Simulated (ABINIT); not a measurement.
**Completion of the band sum in GW: TiO2 (Rutile)**

Wanted: gap and time of TiO2 (Rutile) with truncated and completed band sums.

Program: ABINIT 10.8.3. Level of theory: LDA and many-body steps on it, plane waves. Results are calculated unless marked as measured.

### 1. Starting point

Symmetry: P4_2/mnm, No. 136, tetragonal system. Conventional cell: a = 4.592 Å, b = 4.592 Å, c = 2.957 Å, α = 90.00°, β = 90.00°, γ = 90.00°. Ti has 6 O at 1.95 to 1.98 Å nearest. Nearest to O lie 3 Ti at 1.95 to 1.98 Å. Farther neighbours and most contacts between anions are not listed.

As a file:

```cif
data_structure
_symmetry_space_group_name_H-M 'P4_2/mnm'
_symmetry_Int_Tables_number 136
_cell_length_a 4.5922
_cell_length_b 4.5922
_cell_length_c 2.9574
_cell_angle_alpha 90.000
_cell_angle_beta 90.000
_cell_angle_gamma 90.000
_cell_volume 62.37
loop_
_atom_site_label
_atom_site_type_symbol
_atom_site_symmetry_multiplicity
_atom_site_Wyckoff_symbol
_atom_site_fract_x
_atom_site_fract_y
_atom_site_fract_z
_atom_site_occupancy
Ti1 Ti 2 a 0.00000 0.00000 0.00000 1
O1 O 4 f 0.30496 0.30496 0.00000 1
```

The cell and positions come from the Crystallography Open Database and are kept as given unless a step says otherwise.

### 2. Empty states on the mesh, 4×4×4 mesh, 218 bands

This step: ABINIT 10.8.3; DFT, LDA, plane waves, norm-conserving pseudopotentials.

The sums over transitions need many empty states on a uniform mesh; this step solves for them.

run.abi reads:

```
acell 3*1.0 Angstrom
rprim 
  4.592200000000 0.000000000000 0.000000000000
  0.000000000000 4.592200000000 0.000000000000
  0.000000000000 0.000000000000 2.957400000000
ntypat 2
znucl 22 8
natom 6
typat 1 1 2 2 2 2
xred 
  0.000000000000 0.000000000000 0.000000000000
  0.500000000000 0.500000000000 0.500000000000
  0.304960000000 0.304960000000 0.000000000000
  0.195040000000 0.804960000000 0.500000000000
  0.695040000000 0.695040000000 0.000000000000
  0.804960000000 0.195040000000 0.500000000000
pp_dirpath "pseudos"
pseudos "Ti.upf, O.upf"
ecut 38
ngkpt 4 4 4
nshiftk 1
shiftk 0 0 0
kptopt 1
chksymbreak 0
irdden 1
istwfk *1
nband 218
prtvol 0
optdriver 6
gwr_task "HDIAGO"
paral_kgb 0
occopt 1
indata_prefix "in"
outdata_prefix "out"
tmpdata_prefix "tmp"
```

The run is started by

```sh
> OMP_NUM_THREADS=1 mpirun -n 16 abinit run.abi > log
```

Output:

```text
.Version 10.8.3 of ABINIT. v10.8.2 released Aug 2026.

 Symmetries : space group P4_2/m n m (#136); Bravais tP (primitive tetrag.)
[... echo of the input left out ...]
== DATASET  1 ==================================================================
-   mpi_nproc: 16, omp_nthreads: 1 (-1 if OMP is not activated)

--- !DatasetInfo
iteration_state: {dtset: 1, }
dimensions: {natom: 6, nkpt: 18, mband: 218, nsppol: 1, nspinor: 1, nspden: 1, mpw: 4748, }
cutoff_energies: {ecut:  38.0, pawecutdg:  -1.0, }
[...]
Direct band gap semiconductor
 Fundamental gap:     1.836 (eV)
   VBM:     5.252 (eV) at k: [ 0.0000E+00,  0.0000E+00,  0.0000E+00]
   CBM:     7.087 (eV) at k: [ 0.0000E+00,  0.0000E+00,  0.0000E+00]
 Direct gap:         1.836 (eV) at k: [ 0.0000E+00,  0.0000E+00,  0.0000E+00]

== END DATASET(S) ==============================================================
================================================================================

 -outvars: echo values of variables after computation  --------
           etotal      0.0000000000E+00
            nband         218
             nkpt          18
          spgroup         136
 [... the other variables as echoed above ...]

 Calculation completed.
```

The job ended after 5.7 min (16 MPI ranks of Arm Neoverse N1, shared host; peak memory 20 GiB).

Numbers from this step:

```
gap                                                           : 1.836 eV
k of the valence top                                          : 0, 0, 0
k of the conduction bottom                                    : 0, 0, 0
least direct gap                                              : 1.836 eV
k points computed                                             : 18
lowest point of the top converged band, above the valence top : 107.4225 eV
```

On this mesh the gap is 1.836 eV.

The density comes from a self-consistent run that is not shown.

### 3. Screening, 4×4×4 mesh, 210 bands, screening to 190.5 eV

The RPA dielectric matrix is built and inverted for each q.

This step: RPA screening on LDA, plane waves, norm-conserving pseudopotentials.

run.abi, as its differences from that of step 2:

```diff
@@ -24,10 +24,11 @@
 chksymbreak 0
-irdden 1
 istwfk *1
-nband 218
-prtvol 0
-optdriver 6
-gwr_task "HDIAGO"
-paral_kgb 0
 occopt 1
+irdwfk 1
+optdriver 3
+nband 210
+ecuteps 7
+inclvkb 2
+awtr 1
+symchi 1
 indata_prefix "in"
```

Output:

```text
.Version 10.8.3 of ABINIT. v10.8.2 released Aug 2026.

 Symmetries : space group P4_2/m n m (#136); Bravais tP (primitive tetrag.)
[... echo of the input left out ...]
== DATASET  1 ==================================================================
-   mpi_nproc: 16, omp_nthreads: 1 (-1 if OMP is not activated)

--- !DatasetInfo
iteration_state: {dtset: 1, }
dimensions: {natom: 6, nkpt: 18, mband: 210, nsppol: 1, nspinor: 1, nspden: 1, mpw: 4748, }
cutoff_energies: {ecut:  38.0, pawecutdg:  -1.0, }
electrons: {nelect:   4.80000000E+01, charge:   0.00000000E+00, occopt:   1.00000000E+00, tsmear:   1.00000000E-02, }

 SCREENING: Calculation of the susceptibility and dielectric matrices

 Based on a program developped by R.W. Godby, V. Olevano, G. Onida, and L. Reining.
 Incorporated in ABINIT by V. Olevano, G.-M. Rignanese, and M. Torrent.
.Using double precision arithmetic ; gwpc =  8

[... cell and pseudopotentials left out ...]
--------------------------------------------------------------------------------

 ==== K-mesh for the wavefunctions ====
 Number of points in the irreducible wedge :    18
[... list of points left out ...]
 Together with 16 symmetry operations and time-reversal symmetry
 yields    64 points in the full Brillouin Zone.

 ==== Q-mesh for the screening function ====
 Number of points in the irreducible wedge :    18
[... list of points left out ...]
 Together with 16 symmetry operations and time-reversal symmetry
 yields    64 points in the full Brillouin Zone.

 setmesh: FFT mesh size selected  =    36x   36x   24
          total number of points  =        31104

 vcoul_init : cutoff-mode = AUXILIARY_FUNCTION
 q-points for optical limit:   1
     1)      0.000010    0.000020    0.000030

- screening: taking advantage of time-reversal symmetry
- Maximum band index for partially occupied states nbvw = 24
- Remaining bands to be divided among processors   nbcw = 186
- Number of bands treated by each node ~11

 Number of electrons calculated from density =   48.0000; Expected =   48.0000
 average of density, n =  0.114049
 r_s =    1.2792
 omega_plasma =   32.5763 [eV]

 calculating chi0 at frequencies [eV] :
  1    0.000000E+00    0.000000E+00
  2    0.000000E+00    3.257632E+01

--------------------------------------------------------------------------------
  q-point number  1        q = ( 0.000000, 0.000000, 0.000000) [r.l.u.]
--------------------------------------------------------------------------------
[... chi0 elements left out ...]
 For q-point:  0.000010 0.000020 0.000030
  dielectric constant =   8.8975
  dielectric constant without local fields =   9.3509

  Average fulfillment of the sum rule on Im[epsilon] for q-point    1 :     71.86  [%]
[... wings left out ...]
  q-point number  2        q = ( 0.250000, 0.000000, 0.000000) [r.l.u.]
--------------------------------------------------------------------------------
[... chi0 elements left out ...]
  Average fulfillment of the sum rule on Im[epsilon] for q-point    2 :     80.05  [%]

 [... 16 further q-points ...]
```

Run time: 9.5 min. Hardware: 16 MPI ranks; peak memory 7.4 GiB; 2.4 h of CPU time.

This step gave:

| Property | Result |
| --- | --- |
| ε∞ with local fields, on this mesh, along the program's q direction | 8.898 |
| the same without local fields | 9.351 |
| plasma frequency | 32.58 eV |
| plane waves in the screening matrix | 383 |

Local fields lower ε∞ by 5 %. On a Γ-centred mesh this coarse the value itself is usually too large, while a short band sum pulls it down.

### 4. 210 bands

The self-energy is evaluated for the states that the input lists, and the levels follow from it, in one-shot runs by the linearised quasiparticle equation.

This step: G0W0 on LDA, plane waves, norm-conserving pseudopotentials.

run.abi, as its differences from that of step 3:

```diff
@@ -27,8 +27,15 @@
 irdwfk 1
-optdriver 3
+optdriver 4
 nband 210
+gwcalctyp 0
+ecutsigx 38
+symsigma 1
+nkptgw 1
+kptgw 
+  0.0000000000 0.0000000000 0.0000000000
+bdgw 
+  22 26
 ecuteps 7
-inclvkb 2
-awtr 1
-symchi 1
+irdscr 1
+ppmodel 1
 indata_prefix "in"
```

Output:

```text
.Version 10.8.3 of ABINIT. v10.8.2 released Aug 2026.

 Symmetries : space group P4_2/m n m (#136); Bravais tP (primitive tetrag.)
[... echo of the input left out ...]
== DATASET  1 ==================================================================
-   mpi_nproc: 16, omp_nthreads: 1 (-1 if OMP is not activated)

--- !DatasetInfo
iteration_state: {dtset: 1, }
dimensions: {natom: 6, nkpt: 18, mband: 210, nsppol: 1, nspinor: 1, nspden: 1, mpw: 4748, }
cutoff_energies: {ecut:  38.0, pawecutdg:  -1.0, }
electrons: {nelect:   4.80000000E+01, charge:   0.00000000E+00, occopt:   1.00000000E+00, tsmear:   1.00000000E-02, }

 SIGMA: Calculation of the GW corrections

 Based on a program developped by R.W. Godby, V. Olevano, G. Onida, and L. Reining.
 Incorporated in ABINIT by V. Olevano, G.-M. Rignanese, and M. Torrent.
.Using double precision arithmetic ; gwpc =  8

[... cell and pseudopotentials left out ...]
--------------------------------------------------------------------------------

 ==== K-mesh for the wavefunctions ====
 Number of points in the irreducible wedge :    18
[... list of points left out ...]
 Together with 16 symmetry operations and time-reversal symmetry
 yields    64 points in the full Brillouin Zone.

 ==== Q-mesh for screening function ====
 Number of points in the irreducible wedge :    18
[... list of points left out ...]
 Together with 16 symmetry operations and time-reversal symmetry
 yields    64 points in the full Brillouin Zone.

 vcoul_init : cutoff-mode = AUXILIARY_FUNCTION
 q-points for optical limit:   1
     1)      0.000010    0.000020    0.000030
 setmesh: FFT mesh size selected  =    50x   50x   32
          total number of points  =        80000

 Number of electrons calculated from density =   48.0000; Expected =   48.0000
 average of density, n =  0.114049
 r_s =    1.2792
 omega_plasma =   32.5763 [eV]

 === KS Band Gaps ===
  >>>> For spin  1
   Minimum direct gap =   1.8359 [eV], located at k-point      :   0.0000  0.0000  0.0000
   Fundamental gap    =   1.8359 [eV], Top of valence bands at :   0.0000  0.0000  0.0000
                                       Bottom of conduction at :   0.0000  0.0000  0.0000
 SIGMA fundamental parameters:
 PLASMON POLE MODEL  1
 number of plane-waves for SigmaX                 4679
 number of plane-waves for SigmaC and W            383
 number of plane-waves for wavefunctions          4679
 number of bands                                   210
 number of independent spin polarizations            1
 number of spinorial components                      1
 number of k-points in IBZ                          18
 number of q-points in IBZ                          18
 number of symmetry operations                      16
 number of k-points in BZ                           64
 number of q-points in BZ                           64
 number of frequencies for dSigma/dE                 9
 frequency step for dSigma/dE [eV]                0.25
 number of omega for Sigma on real axis              0
 max omega for Sigma on real axis  [eV]           0.00
 zcut for avoiding poles [eV]                     0.10

 EPSILON^-1 parameters (SCR file):
 dimension of the eps^-1 matrix on file            383
 dimension of the eps^-1 matrix used               383
 number of plane-waves for wavefunctions          4679
 number of bands                                   210
 number of q-points in IBZ                          18
 number of frequencies                               2
 number of real frequencies                          1
 number of imag frequencies                          1

 matrix elements of self-energy operator (all in [eV])

 Perturbative Calculation

--- !SelfEnergy_ee
iteration_state: {dtset: 1, }
kpoint     : [   0.000,    0.000,    0.000, ]
spin       : 1
KS_gap     :    1.836
QP_gap     :    3.407
Delta_QP_KS:    1.571
data: !SigmaeeData |
     Band     E0 <VxcDFT>   SigX SigC(E0)      Z dSigC/dE  Sig(E)    E-E0       E
       22   4.794 -20.412 -25.069   4.499   0.766  -0.306 -20.533  -0.121   4.672
       23   4.794 -20.412 -25.069   4.499   0.766  -0.306 -20.533  -0.121   4.672
       24   5.252 -20.169 -24.942   4.651   0.761  -0.314 -20.262  -0.093   5.159
       25   7.087 -20.077 -12.040  -6.130   0.775  -0.290 -18.598   1.478   8.566
       26   7.371 -19.692 -12.025  -5.857   0.778  -0.285 -18.283   1.409   8.780

== END DATASET(S) ==============================================================
================================================================================

 -outvars: echo values of variables after computation  --------
           etotal      0.0000000000E+00
            nband         210
             nkpt          18
          spgroup         136
 [... the other variables as echoed above ...]

 Calculation completed.
```

Wall time 22 s (16 MPI ranks); peak memory 5.9 GiB; 5.8 min of CPU time.

This step gave:

| Property | Result |
| --- | --- |
| G0W0 gap on the points computed | 3.407 eV |
| starting gap on the mesh | 1.836 eV |
| k of the valence top | 0, 0, 0 |
| k of the conduction bottom | 0, 0, 0 |
| Z at the valence top | 0.761 |
| Z at the conduction bottom | 0.775 |
| least direct G0W0 gap on the computed points | 3.407 eV |

The gap on the mesh goes from 1.84 eV to 3.41 eV, a correction of +1.57 eV.

### 5. Screening, 4×4×4 mesh, 40 bands, screening to 190.5 eV

This step: RPA screening on LDA, plane waves, norm-conserving pseudopotentials.

run.abi, as its differences from that of step 4:

```diff
@@ -27,15 +27,8 @@
 irdwfk 1
-optdriver 4
-nband 210
-gwcalctyp 0
-ecutsigx 38
-symsigma 1
-nkptgw 1
-kptgw 
-  0.0000000000 0.0000000000 0.0000000000
-bdgw 
-  22 26
+optdriver 3
+nband 40
 ecuteps 7
-irdscr 1
-ppmodel 1
+inclvkb 2
+awtr 1
+symchi 1
 indata_prefix "in"
```

Output:

```text
.Version 10.8.3 of ABINIT. v10.8.2 released Aug 2026.

 Symmetries : space group P4_2/m n m (#136); Bravais tP (primitive tetrag.)
[... echo of the input left out ...]
== DATASET  1 ==================================================================
-   mpi_nproc: 16, omp_nthreads: 1 (-1 if OMP is not activated)

--- !DatasetInfo
iteration_state: {dtset: 1, }
dimensions: {natom: 6, nkpt: 18, mband: 40, nsppol: 1, nspinor: 1, nspden: 1, mpw: 4748, }
cutoff_energies: {ecut:  38.0, pawecutdg:  -1.0, }
electrons: {nelect:   4.80000000E+01, charge:   0.00000000E+00, occopt:   1.00000000E+00, tsmear:   1.00000000E-02, }

 SCREENING: Calculation of the susceptibility and dielectric matrices

 Based on a program developped by R.W. Godby, V. Olevano, G. Onida, and L. Reining.
 Incorporated in ABINIT by V. Olevano, G.-M. Rignanese, and M. Torrent.
.Using double precision arithmetic ; gwpc =  8

[... cell and pseudopotentials left out ...]
--------------------------------------------------------------------------------

 ==== K-mesh for the wavefunctions ====
 Number of points in the irreducible wedge :    18
[... list of points left out ...]
 Together with 16 symmetry operations and time-reversal symmetry
 yields    64 points in the full Brillouin Zone.

 ==== Q-mesh for the screening function ====
 Number of points in the irreducible wedge :    18
[... list of points left out ...]
 Together with 16 symmetry operations and time-reversal symmetry
 yields    64 points in the full Brillouin Zone.

 setmesh: FFT mesh size selected  =    36x   36x   24
          total number of points  =        31104

 vcoul_init : cutoff-mode = AUXILIARY_FUNCTION
 q-points for optical limit:   1
     1)      0.000010    0.000020    0.000030

- screening: taking advantage of time-reversal symmetry
- Maximum band index for partially occupied states nbvw = 24
- Remaining bands to be divided among processors   nbcw = 16
- Number of bands treated by each node ~1

 Number of electrons calculated from density =   48.0000; Expected =   48.0000
 average of density, n =  0.114049
 r_s =    1.2792
 omega_plasma =   32.5763 [eV]

 calculating chi0 at frequencies [eV] :
  1    0.000000E+00    0.000000E+00
  2    0.000000E+00    3.257632E+01

--------------------------------------------------------------------------------
  q-point number  1        q = ( 0.000000, 0.000000, 0.000000) [r.l.u.]
--------------------------------------------------------------------------------
[... chi0 elements left out ...]
 For q-point:  0.000010 0.000020 0.000030
  dielectric constant =   8.6294
  dielectric constant without local fields =   8.9771

  Average fulfillment of the sum rule on Im[epsilon] for q-point    1 :     18.67  [%]
[... wings left out ...]
  q-point number  2        q = ( 0.250000, 0.000000, 0.000000) [r.l.u.]
--------------------------------------------------------------------------------
[... chi0 elements left out ...]
  Average fulfillment of the sum rule on Im[epsilon] for q-point    2 :     33.42  [%]

 [... 16 further q-points ...]
```

It took 66 s on 16 MPI ranks; peak memory 5.6 GiB; 16 min of CPU time.

This step gave:

```
ε∞ with local fields, on this mesh, along the program's q direction : 8.629
the same without local fields                                       : 8.977
plasma frequency                                                    : 32.58 eV
plane waves in the screening matrix                                 : 383
```

(Continued in part 2 of 2.)

[Paths, hosts, dates, memory and timing lines, banners, echoed tables and standing remarks are left out of the program output.]

[Logs are printed without paths, hosts, clocks, repeated set-up lines and the standing remarks that a program may print on its own settings, such as how far it seeks lower states.]

[Runs of the session that timed out or met a known fault of the program may be left out.]

[Hosts, paths, dates, database ids (printed as entryN), source tags and the programs' standing remarks are cut or masked in the printed files.]

[G0W0 gaps are taken among the corrected bands and points alone; a level outside them can change the order at an edge.]

[Where the unnamed code stands beside ABINIT at settings called matched, ABINIT's density can come from a denser mesh and the files from another edition; pairs whose starting gaps differed by over 0.03 eV were left out, so agreement reads better than it is.]
